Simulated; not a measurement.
# BiPO4 (P2_1/m): the host for defect calculations, part 3 of 3

Aim: the runs on the perfect crystal BiPO4 (P2_1/m) that a defect calculation needs first.

Plane-wave PAW DFT, PBEsol; relaxation of the host's cell and atoms (the session's first sound run).

So far. Step 3 (Dielectric tensors of the host): The principal values of the electronic dielectric tensor are 4.08, 4.41 and 4.45. The principal values of the static dielectric tensor are 15.83, 29.24 and 75.95.

## 6. Defect free supercell relaxed from its symmetric sites

This cell, the one that will hold the defects, is built from the relaxed host. Its coarser k-points can move the atoms a little, so it is relaxed from the symmetric sites, as the reference for the test of stability.

This step: plane-wave PAW DFT, PBEsol; relaxation of the defect-free supercell from its symmetric sites.

pristine.symmetric/input.yaml reads:

```yaml
crystal:
  lattice:
    - [-0.4297268048, 7.1984227149, 4.7106718229]
    - [4.2922266638, 0.0, 4.6866530376]
    - [4.7219534686, 7.1984227149, -0.0240187853]
  atoms:
    - { symbol: Bi, position: [0.3737138098, 0.7598605463, 0.3762861902] }
    - { symbol: Bi, position: [0.8737138098, 0.2598605463, 0.8762861902] }
    - { symbol: Bi, position: [0.1262861902, 0.7401394537, 0.1237138098] }
    - { symbol: Bi, position: [0.6262861902, 0.2401394537, 0.6237138098] }
    - { symbol: P, position: [0.372481069, 0.2816772144, 0.377518931] }
    - { symbol: P, position: [0.872481069, 0.7816772144, 0.877518931] }
    - { symbol: P, position: [0.127518931, 0.2183227856, 0.122481069] }
    - { symbol: P, position: [0.627518931, 0.7183227856, 0.622481069] }
    - { symbol: O, position: [0.2894688744, 0.5205453496, 0.2923409897] }
    - { symbol: O, position: [0.7894688744, 0.0205453496, 0.7923409897] }
    - { symbol: O, position: [0.3054216224, 0.361462596, 0.9445783776] }
    - { symbol: O, position: [0.8054216224, 0.861462596, 0.4445783776] }
    - { symbol: O, position: [0.0423409897, 0.1476447863, 0.0394688744] }
    - { symbol: O, position: [0.5423409897, 0.6476447863, 0.5394688744] }
    - { symbol: O, position: [0.2105311256, 0.9794546504, 0.2076590103] }
    - { symbol: O, position: [0.7105311256, 0.4794546504, 0.7076590103] }
    - { symbol: O, position: [0.4576590103, 0.3523552137, 0.4605311256] }
    - { symbol: O, position: [0.9576590103, 0.8523552137, 0.9605311256] }
    - { symbol: O, position: [0.1945783776, 0.138537404, 0.5554216224] }
    - { symbol: O, position: [0.6945783776, 0.638537404, 0.0554216224] }
    - { symbol: O, position: [0.0478513971, 0.6345357044, 0.7021486029] }
    - { symbol: O, position: [0.5478513971, 0.1345357044, 0.2021486029] }
    - { symbol: O, position: [0.4521486029, 0.8654642956, 0.7978513971] }
    - { symbol: O, position: [0.9521486029, 0.3654642956, 0.2978513971] }
basis:
  ecutwfc: 420
  xc_grid: 2
hamiltonian:
  xc: pbesol
kpoints:
  mp_grid: { grid: [2, 2, 2], shift: [0.5, 0.5, 0.5] }
scf:
  occupations: { method: fermi_dirac, width: 0.01 }
  max_iter: 80
output:
  forces: true
relax:
  f_tol: 0.01
  max_steps: 60
  escape_saddle: false
checkpoint:
  write: "../pristine.symmetric.run"
  compress: false
  write_wavefunctions: false
  write_every: 100000
```

Run with:

```sh
$ dft run input.yaml --threads 4 --pin off --max-ram 13189MiB --backend cpu --events-out ev --progress --plain --runs-dir out
```

Numbers of over 12 decimals in the logs are rounded to 6 here.

Output:

```text
[...]
Warning: crystal.symmetry: narrowed to the stabiliser of the k-point mesh — unitary ops 8 → 4; [...]
[...]
Crystal: 24 atoms, lattice volume = 320.089 Å³
Basis set: ecut = 420 eV, 6269 PW (Γ), exchange–correlation on 120×90×120 points (8 copies of the dense FFT grid, shifted against one another)
Bands: 112, of which v1, the nominal top of the filled ones, is band 88 counted from 1 (87 counted from 0)
Symmetry: 4 space group operations
k-points: 4 of 8
[...]
SCF iter   1: F=—  HF=-60908.971508 eV  |F-HF|=—  |Δ(HF+E_count)|=         —  Δρ=1.39e-2  dr2=5.04e-1  ethr=1.77e-3  ⟨swp⟩=7.0  Hψ=2032  notcnv=0  defer=33
[...]
SCF iter   7: F=-60908.836675 eV  HF=-60908.836675 eV  |F-HF|=5.17e-7  |Δ(HF+E_count)|=   8.96e-7  Δρ=9.49e-6  dr2=3.82e-7  ethr=1.42e-9  ⟨swp⟩=5.0  Hψ=1430  notcnv=0
SCF 1 converged in 7 iterations: F = -60908.836675 eV  dr2 = 3.82e-7
[...]
relax step   1: F+E_penalty+E_count = -60908.83667545 eV  Δ(F+E_penalty+E_count) = +0.000e0 eV  max|allowed force component| = 2.863e-2 eV/Å  Δτ_max = 0.0000 Å  (7 SCF iters, dr2 threshold 2.50e-6 eV, accepted)
[...]
relax step   2: F+E_penalty+E_count = -60908.83711886 eV  Δ(F+E_penalty+E_count) = -4.434e-4 eV  max|allowed force component| = 2.240e-2 eV/Å  Δτ_max = 0.0027 Å  (5 SCF iters, accepted)
relax step   3: F+E_penalty+E_count = -60908.83721109 eV  Δ(F+E_penalty+E_count) = -9.223e-5 eV  max|allowed force component| = 2.277e-2 eV/Å  Δτ_max = 0.0025 Å  (5 SCF iters, accepted)
relax step   4: F+E_penalty+E_count = -60908.83737046 eV  Δ(F+E_penalty+E_count) = -1.594e-4 eV  max|allowed force component| = 1.578e-2 eV/Å  Δτ_max = 0.0134 Å  (6 SCF iters, dr2 threshold 3.17e-7 eV, accepted)
relax step   5: F+E_penalty+E_count = -60908.83745944 eV  Δ(F+E_penalty+E_count) = -8.899e-5 eV  max|allowed force component| = 8.986e-3 eV/Å  Δτ_max = 0.0073 Å  (5 SCF iters, dr2 threshold 1.20e-7 eV, accepted)
relax step   6: F+E_penalty+E_count = -60908.83745946 eV  Δ(F+E_penalty+E_count) = -1.509e-8 eV  max|allowed force component| = 9.006e-3 eV/Å  Δτ_max = 0.0000 Å  (2 SCF iters, accepted)
relax step   7: F+E_penalty+E_count = -60908.83755313 eV  Δ(F+E_penalty+E_count) = -9.367e-5 eV  max|allowed force component| = 1.552e-2 eV/Å  Δτ_max = 0.0143 Å  (6 SCF iters, accepted)
relax step   8: F+E_penalty+E_count = -60908.83761627 eV  Δ(F+E_penalty+E_count) = -6.314e-5 eV  max|allowed force component| = 2.479e-2 eV/Å  Δτ_max = 0.0211 Å  (7 SCF iters, dr2 threshold 2.41e-7 eV, accepted)
relax step   9: F+E_penalty+E_count = -60908.83770791 eV  Δ(F+E_penalty+E_count) = -9.164e-5 eV  max|allowed force component| = 1.696e-2 eV/Å  Δτ_max = 0.0039 Å  (4 SCF iters, dr2 threshold 6.15e-7 eV, accepted)
relax step  10: F+E_penalty+E_count = -60908.83773687 eV  Δ(F+E_penalty+E_count) = -2.896e-5 eV  max|allowed force component| = 8.259e-3 eV/Å  Δτ_max = 0.0052 Å  (6 SCF iters, dr2 threshold 1.35e-7 eV, accepted)
[...]
SCF iter   2: F=-60908.837737 eV  HF=-60908.837737 eV  |F-HF|=6.53e-9  |Δ(HF+E_count)|=   1.10e-5  Δρ=1.03e-6  dr2=5.45e-9  ethr=1.03e-11  ⟨swp⟩=3.2  Hψ=1088  notcnv=0
SCF 11 converged in 2 iterations: F = -60908.837737 eV  dr2 = 5.45e-9
relax step  11: F+E_penalty+E_count = -60908.83773687 eV  Δ(F+E_penalty+E_count) = -5.064e-9 eV  max|allowed force component| = 8.259e-3 eV/Å  Δτ_max = 0.0000 Å  (2 SCF iters, accepted)
SCF converged after 2 iterations
Free energy (F): -60908.837737 eV
[...]
Internal energy: -60908.837737 eV  (E = F + TS)
E sigma→0 (E₀):  -60908.837737 eV
Fermi energy:    8.715122 eV
[...]
--- Forces (eV/Å), atoms counted from 1 ---
  atom   1  Bi     0.00652277    -0.00007010     0.00366031
  atom   2  Bi     0.00652277    -0.00007010     0.00366031
  atom   3  Bi    -0.00652277     0.00007010    -0.00366031
  atom   4  Bi    -0.00652277     0.00007010    -0.00366031
  atom   5  P      0.00265600     0.00145246     0.00421203
  atom   6  P      0.00265600     0.00145246     0.00421203
  atom   7  P     -0.00265600    -0.00145246    -0.00421203
  atom   8  P     -0.00265600    -0.00145246    -0.00421203
  atom   9  O     -0.00433142     0.00628234    -0.00632259
  atom  10  O     -0.00433142     0.00628234    -0.00632259
  atom  11  O      0.00825950     0.00015463    -0.00429710
  atom  12  O      0.00825950     0.00015463    -0.00429710
  atom  13  O      0.00405550     0.00723967     0.00607676
  atom  14  O      0.00405550     0.00723967     0.00607676
  atom  15  O      0.00433142    -0.00628234     0.00632259
  atom  16  O      0.00433142    -0.00628234     0.00632259
  atom  17  O     -0.00405550    -0.00723967    -0.00607676
  atom  18  O     -0.00405550    -0.00723967    -0.00607676
  atom  19  O     -0.00825950    -0.00015463     0.00429710
  atom  20  O     -0.00825950    -0.00015463     0.00429710
  atom  21  O      0.00432082    -0.00026787    -0.00671333
  atom  22  O      0.00432082    -0.00026787    -0.00671333
  atom  23  O     -0.00432082     0.00026787     0.00671333
  atom  24  O     -0.00432082     0.00026787     0.00671333
  max |Σ_I F_I| component: 1.73e-18 eV/Å
--- Relaxed structure (11 steps of the walk, 11 accepted, 0 SCFs on fresh bases) ---
  F+E_penalty+E_count = -60908.83773687 eV   max|allowed force component| = 8.259e-3 eV/Å
  atoms:
    - { symbol: Bi, position: [0.371577, 0.761134, 0.378426] }
    - { symbol: Bi, position: [0.871577, 0.261134, 0.878426] }
    - { symbol: Bi, position: [0.128423, 0.738866, 0.121574] }
    - { symbol: Bi, position: [0.628423, 0.238866, 0.621574] }
    - { symbol: P, position: [0.367675, 0.281840, 0.382304] }
    - { symbol: P, position: [0.867675, 0.781840, 0.882304] }
    - { symbol: P, position: [0.132325, 0.218160, 0.117696] }
    - { symbol: P, position: [0.632325, 0.718160, 0.617696] }
    - { symbol: O, position: [0.286574, 0.520625, 0.295229] }
    - { symbol: O, position: [0.786574, 0.020625, 0.795229] }
    - { symbol: O, position: [0.312507, 0.358392, 0.937513] }
    - { symbol: O, position: [0.812507, 0.858392, 0.437513] }
    - { symbol: O, position: [0.045231, 0.147591, 0.036590] }
    - { symbol: O, position: [0.545231, 0.647591, 0.536590] }
    - { symbol: O, position: [0.213426, 0.979375, 0.204771] }
    - { symbol: O, position: [0.713426, 0.479375, 0.704771] }
    - { symbol: O, position: [0.454769, 0.352409, 0.463410] }
    - { symbol: O, position: [0.954769, 0.852409, 0.963410] }
    - { symbol: O, position: [0.187493, 0.141608, 0.562487] }
    - { symbol: O, position: [0.687493, 0.641608, 0.062487] }
    - { symbol: O, position: [0.040521, 0.631180, 0.709455] }
    - { symbol: O, position: [0.540521, 0.131180, 0.209455] }
    - { symbol: O, position: [0.459479, 0.868820, 0.790545] }
    - { symbol: O, position: [0.959479, 0.368820, 0.290545] }
```

Wall time 22 s (4 threads of Arm Neoverse V1, shared host); peak memory 0.99 GiB; 82 s of CPU time.

Relaxation path:

| step | energy less that of the first step (eV) | largest force component (eV/Å) |
| --- | --- | --- |
| 1 | 0.0000 | 0.0286 |
| 2 | -0.0004 | 0.0224 |
| 3 | -0.0005 | 0.0228 |
| 4 | -0.0007 | 0.0158 |
| 5 | -0.0008 | 0.0090 |
| 6 | -0.0008 | 0.0090 |
| 7 | -0.0009 | 0.0155 |
| 8 | -0.0009 | 0.0248 |
| 9 | -0.0010 | 0.0170 |
| 10 | -0.0011 | 0.0083 |
| 11 | -0.0011 | 0.0083 |

The atoms that moved most (Å):

| atom | dx | dy | dz | length |
| --- | --- | --- | --- | --- |
| O22 | 0.023 | 0.000 | -0.050 | 0.056 |
| O23 | -0.023 | 0.000 | 0.050 | 0.056 |
| O21 | 0.023 | 0.000 | -0.050 | 0.056 |
| O24 | -0.023 | 0.000 | 0.050 | 0.056 |
| O12 | -0.050 | 0.000 | 0.019 | 0.053 |
| O20 | 0.050 | 0.000 | -0.019 | 0.053 |
| O11 | -0.050 | 0.000 | 0.019 | 0.053 |
| O19 | 0.050 | 0.000 | -0.019 | 0.053 |

Final coordinates:

```xyz
24
Lattice="-0.4297 7.1984 4.7107 4.2922 0.0000 4.6867 4.7220 7.1984 -0.0240" Properties=species:S:1:pos:R:3 pbc="T T T"
Bi    4.8942    5.3988    5.3085
Bi    4.8942   12.5973    5.3085
Bi    3.6903    1.7996    4.0648
Bi    3.6903    8.9980    4.0648
P     2.8569    5.3987    3.0437
P     7.1492   12.5971    7.7304
P     1.4353    1.7998    1.6430
P     5.7275    8.9982    6.3296
O     3.5055    4.1881    3.7829
O     3.5055   11.3865    3.7829
O     5.8309    8.9982    3.1293
O     5.4012    8.9982    7.8399
O     0.7868    0.5890    0.9039
O     5.0791    7.7874    5.5906
O     5.0789    3.0104    5.5905
O     5.0789   10.2088    5.5905
O     3.5054    6.6094    3.7828
O     7.7976   13.8079    8.4694
O     3.1833    5.3987    1.5334
O     2.7536    5.3987    6.2440
O     6.0418    5.3986    3.1320
O     1.3198    5.3986    3.1560
O     7.2646    8.9982    6.2173
O     2.5427    8.9982    6.2413
```

From the first step to the last the energy fell by 0.001 eV, and the largest move was 0.06 Å (O22 and 3 other atoms alike).

## 7. Defect free supercell relaxed from displaced atoms

This step: plane-wave PAW DFT, PBEsol; relaxation of the defect-free supercell from random displacements, a test of the host's stability.

pristine.rattled/input.yaml, as its differences from pristine.symmetric/input.yaml of step 6:

```diff
@@ -44,6 +44,6 @@
   f_tol: 0.01
-  max_steps: 60
-  escape_saddle: false
+  max_steps: 120
+  random_displacement: { amplitude: 0.08, seed: 1825 }
 checkpoint:
-  write: "../pristine.symmetric.run"
+  write: "../pristine.rattled.run"
   compress: false
```

Output:

```text
[...]
Crystal: 24 atoms, lattice volume = 320.089 Å³
Basis set: ecut = 420 eV, 6269 PW (Γ), exchange–correlation on 120×90×120 points (8 copies of the dense FFT grid, shifted against one another)
Bands: 112, of which v1, the nominal top of the filled ones, is band 88 counted from 1 (87 counted from 0)
Symmetry: 1 space group operations
k-points: 4 of 8 (time reversal used)
[...]
SCF iter   1: F=—  HF=-60907.311733 eV  |F-HF|=—  |Δ(HF+E_count)|=         —  Δρ=1.40e-2  dr2=5.07e-1  ethr=1.77e-3  ⟨swp⟩=7.0  Hψ=2019  notcnv=0  defer=42
[...]
SCF iter   7: F=-60907.177109 eV  HF=-60907.177109 eV  |F-HF|=7.30e-8  |Δ(HF+E_count)|=   3.19e-6  Δρ=1.96e-5  dr2=1.23e-6  ethr=1.42e-9  ⟨swp⟩=5.0  Hψ=1475  notcnv=0
SCF 1 converged in 7 iterations: F = -60907.177109 eV  dr2 = 1.23e-6
[...]
relax step   1: F+E_penalty+E_count = -60907.17710912 eV  Δ(F+E_penalty+E_count) = +0.000e0 eV  max|allowed force component| = 5.810e0 eV/Å  Δτ_max = 0.0000 Å  (7 SCF iters, dr2 threshold 2.50e-6 eV, accepted)
[...]
relax step   2: F+E_penalty+E_count = -60908.24202050 eV  Δ(F+E_penalty+E_count) = -1.065e0 eV  max|allowed force component| = 4.196e0 eV/Å  Δτ_max = 0.1284 Å  (7 SCF iters, dr2 threshold 1.00e-4 eV, accepted)
relax step   3: F+E_penalty+E_count = -60908.83374216 eV  Δ(F+E_penalty+E_count) = -5.917e-1 eV  max|allowed force component| = 8.366e-2 eV/Å  Δτ_max = 0.1108 Å  (6 SCF iters, dr2 threshold 1.00e-4 eV, accepted)
relax step   4: F+E_penalty+E_count = -60908.83763787 eV  Δ(F+E_penalty+E_count) = -3.896e-3 eV  max|allowed force component| = 1.144e-2 eV/Å  Δτ_max = 0.0403 Å  (7 SCF iters, dr2 threshold 4.37e-7 eV, accepted)
SCF iter   1: F=—  HF=-60908.838358 eV  |F-HF|=—  |Δ(HF+E_count)|=         —  Δρ=9.20e-4  dr2=1.05e-3  ethr=5.20e-6  ⟨swp⟩=5.5  Hψ=1180  notcnv=0  defer=77
[...]
SCF iter   6: F=-60908.837768 eV  HF=-60908.837768 eV  |F-HF|=7.13e-9  |Δ(HF+E_count)|=   1.78e-7  Δρ=3.57e-6  dr2=3.55e-8  ethr=5.68e-11  ⟨swp⟩=5.0  Hψ=1465  notcnv=0
SCF 5 converged in 6 iterations: F = -60908.837768 eV  dr2 = 3.55e-8
relax step   5: F+E_penalty+E_count = -60908.83776804 eV  Δ(F+E_penalty+E_count) = -1.302e-4 eV  max|allowed force component| = 1.676e-3 eV/Å  Δτ_max = 0.0090 Å  (6 SCF iters, accepted)
SCF converged after 6 iterations
Free energy (F): -60908.837768 eV
[...]
Internal energy: -60908.837768 eV  (E = F + TS)
E sigma→0 (E₀):  -60908.837768 eV
Fermi energy:    8.712301 eV
[...]
--- Forces (eV/Å), atoms counted from 1 ---
  atom   1  Bi    -0.00006745     0.00074421     0.00050767
  atom   2  Bi    -0.00002543     0.00016326     0.00098200
  atom   3  Bi     0.00018281     0.00040934    -0.00036631
  atom   4  Bi     0.00015435    -0.00021801    -0.00032806
  atom   5  P     -0.00142864     0.00049092     0.00108672
  atom   6  P     -0.00136704    -0.00042950     0.00109011
  atom   7  P      0.00110719     0.00018510    -0.00105408
  atom   8  P      0.00125805    -0.00048932    -0.00116252
  atom   9  O      0.00007985    -0.00017804     0.00004651
  atom  10  O      0.00113623     0.00075367    -0.00040338
  atom  11  O     -0.00061492    -0.00013094     0.00096070
  atom  12  O     -0.00098682    -0.00012642     0.00054547
  atom  13  O     -0.00099345    -0.00021886     0.00018852
  atom  14  O     -0.00093368     0.00049564     0.00036691
  atom  15  O     -0.00082492    -0.00047226     0.00031894
  atom  16  O     -0.00062326    -0.00002791     0.00029781
  atom  17  O      0.00058666    -0.00068848    -0.00064628
  atom  18  O      0.00004388    -0.00076506     0.00013984
  atom  19  O      0.00130842    -0.00028515    -0.00060765
  atom  20  O      0.00167453     0.00018275    -0.00037667
  atom  21  O      0.00045839     0.00018597    -0.00076346
  atom  22  O      0.00105626     0.00009553    -0.00103788
  atom  23  O     -0.00056728     0.00038146     0.00010116
  atom  24  O     -0.00064066    -0.00006164     0.00011414
  max |Σ_I F_I| component: 2.69e-5 eV/Å
--- Relaxed structure (5 steps of the walk, 5 accepted, 0 SCFs on fresh bases) ---
  F+E_penalty+E_count = -60908.83776804 eV   max|allowed force component| = 1.676e-3 eV/Å
  atoms:
    - { symbol: Bi, position: [0.371245, 0.763573, 0.377514] }
    - { symbol: Bi, position: [0.871244, 0.263557, 0.877528] }
    - { symbol: Bi, position: [0.127746, 0.741292, 0.121027] }
    - { symbol: Bi, position: [0.627771, 0.241291, 0.621008] }
    - { symbol: P, position: [0.367673, 0.284128, 0.381103] }
    - { symbol: P, position: [0.867671, 0.784116, 0.881104] }
    - { symbol: P, position: [0.131437, 0.220748, 0.117363] }
    - { symbol: P, position: [0.631435, 0.720754, 0.617359] }
    - { symbol: O, position: [0.286203, 0.522884, 0.294394] }
    - { symbol: O, position: [0.786403, 0.022868, 0.794191] }
    - { symbol: O, position: [0.311414, 0.361269, 0.937381] }
    - { symbol: O, position: [0.811419, 0.861279, 0.437390] }
    - { symbol: O, position: [0.044456, 0.150205, 0.036159] }
    - { symbol: O, position: [0.544485, 0.650215, 0.536119] }
    - { symbol: O, position: [0.212667, 0.982010, 0.204317] }
    - { symbol: O, position: [0.712663, 0.482015, 0.704315] }
    - { symbol: O, position: [0.454595, 0.354681, 0.462369] }
    - { symbol: O, position: [0.954387, 0.854669, 0.962579] }
    - { symbol: O, position: [0.187894, 0.143336, 0.560977] }
    - { symbol: O, position: [0.687794, 0.643420, 0.060877] }
    - { symbol: O, position: [0.040866, 0.633805, 0.707984] }
    - { symbol: O, position: [0.540779, 0.133905, 0.207890] }
    - { symbol: O, position: [0.458449, 0.871273, 0.790334] }
    - { symbol: O, position: [0.958466, 0.371260, 0.290351] }
```

Run time: 22 s. Hardware: 4 threads; peak memory 0.92 GiB; 86 s of CPU time.

The steps of the relaxation:

| step | energy less that of the first step (eV) | largest force component (eV/Å) |
| --- | --- | --- |
| 1 | 0.0000 | 5.8097 |
| 2 | -1.0649 | 4.1957 |
| 3 | -1.6566 | 0.0837 |
| 4 | -1.6605 | 0.0114 |
| 5 | -1.6607 | 0.0017 |

The atoms that moved most (Å, from the sites as typed, ahead of the random displacement, the mean shift of all atoms taken out):

| atom | dx | dy | dz | length |
| --- | --- | --- | --- | --- |
| O24 | -0.020 | 0.000 | 0.048 | 0.052 |
| O23 | -0.020 | 0.000 | 0.048 | 0.052 |
| O21 | 0.020 | 0.000 | -0.046 | 0.050 |
| O22 | 0.020 | -0.001 | -0.046 | 0.050 |
| O11 | -0.044 | 0.000 | 0.018 | 0.048 |
| O12 | -0.044 | 0.000 | 0.018 | 0.048 |
| O19 | 0.043 | 0.001 | -0.018 | 0.046 |
| O20 | 0.043 | -0.001 | -0.019 | 0.046 |

Final coordinates:

```
Bi P O
1.0
    -0.42973    7.19842    4.71067
     4.29223    0.00000    4.68665
     4.72195    7.19842   -0.02402
Bi P O
4 4 16
Direct
  0.37125 0.76357 0.37751
  0.87124 0.26356 0.87753
  0.12775 0.74129 0.12103
  0.62777 0.24129 0.62101
  0.36767 0.28413 0.38110
  0.86767 0.78412 0.88110
  0.13144 0.22075 0.11736
  0.63144 0.72075 0.61736
  0.28620 0.52288 0.29439
  0.78640 0.02287 0.79419
  0.31141 0.36127 0.93738
  0.81142 0.86128 0.43739
  0.04446 0.15021 0.03616
  0.54449 0.65022 0.53612
  0.21267 0.98201 0.20432
  0.71266 0.48202 0.70431
  0.45459 0.35468 0.46237
  0.95439 0.85467 0.96258
  0.18789 0.14334 0.56098
  0.68779 0.64342 0.06088
  0.04087 0.63381 0.70798
  0.54078 0.13390 0.20789
  0.45845 0.87127 0.79033
  0.95847 0.37126 0.29035
```

The relaxation ends 69 meV an atom lower than the displaced start, with a largest force component of 0.0017 eV/Å.

## 8. Outcome

* primitive cell vectors, lengths: 4.722, 7.198, 4.730 Å
* electronic dielectric constant: principal values (4.08, 4.41, 4.45)
* static dielectric constant: principal values (15.83, 29.24, 75.95)
* gap on the k-mesh of the response run (PBEsol): 4.05 eV
* supercell relaxed in its symmetry less the displaced and relaxed one: 0.000 eV
* energy an atom at one point at (¼, ¼, ¼) less that on the dense mesh: -0.064 eV

What this shows: Step 7: The energy fell by 1.661 eV from the randomly displaced start; against the sites as typed, O24 ends farthest off, by 0.05 Å, once the mean shift is taken out. The displaced cell ends within 0.01 eV of the symmetric one relaxed in its symmetry, so no lower structure shows in this supercell. The k-mesh can miss the band edges, so this gap is an upper bound at this level. All at zero temperature.

[Logs are printed without paths, hosts, clocks, repeated set-up lines and the standing remarks that a program may print on its own settings, such as how far it seeks lower states.]

[Hosts, paths, dates, database ids (printed as entryN), source tags and the programs' standing remarks are cut or masked in the printed files.]

[Runs of the host that timed out are not shown.]

[For some hosts the program warned that the k-mesh of the response run may be too coarse for force constants and the static dielectric constant; such warnings are not always shown.]
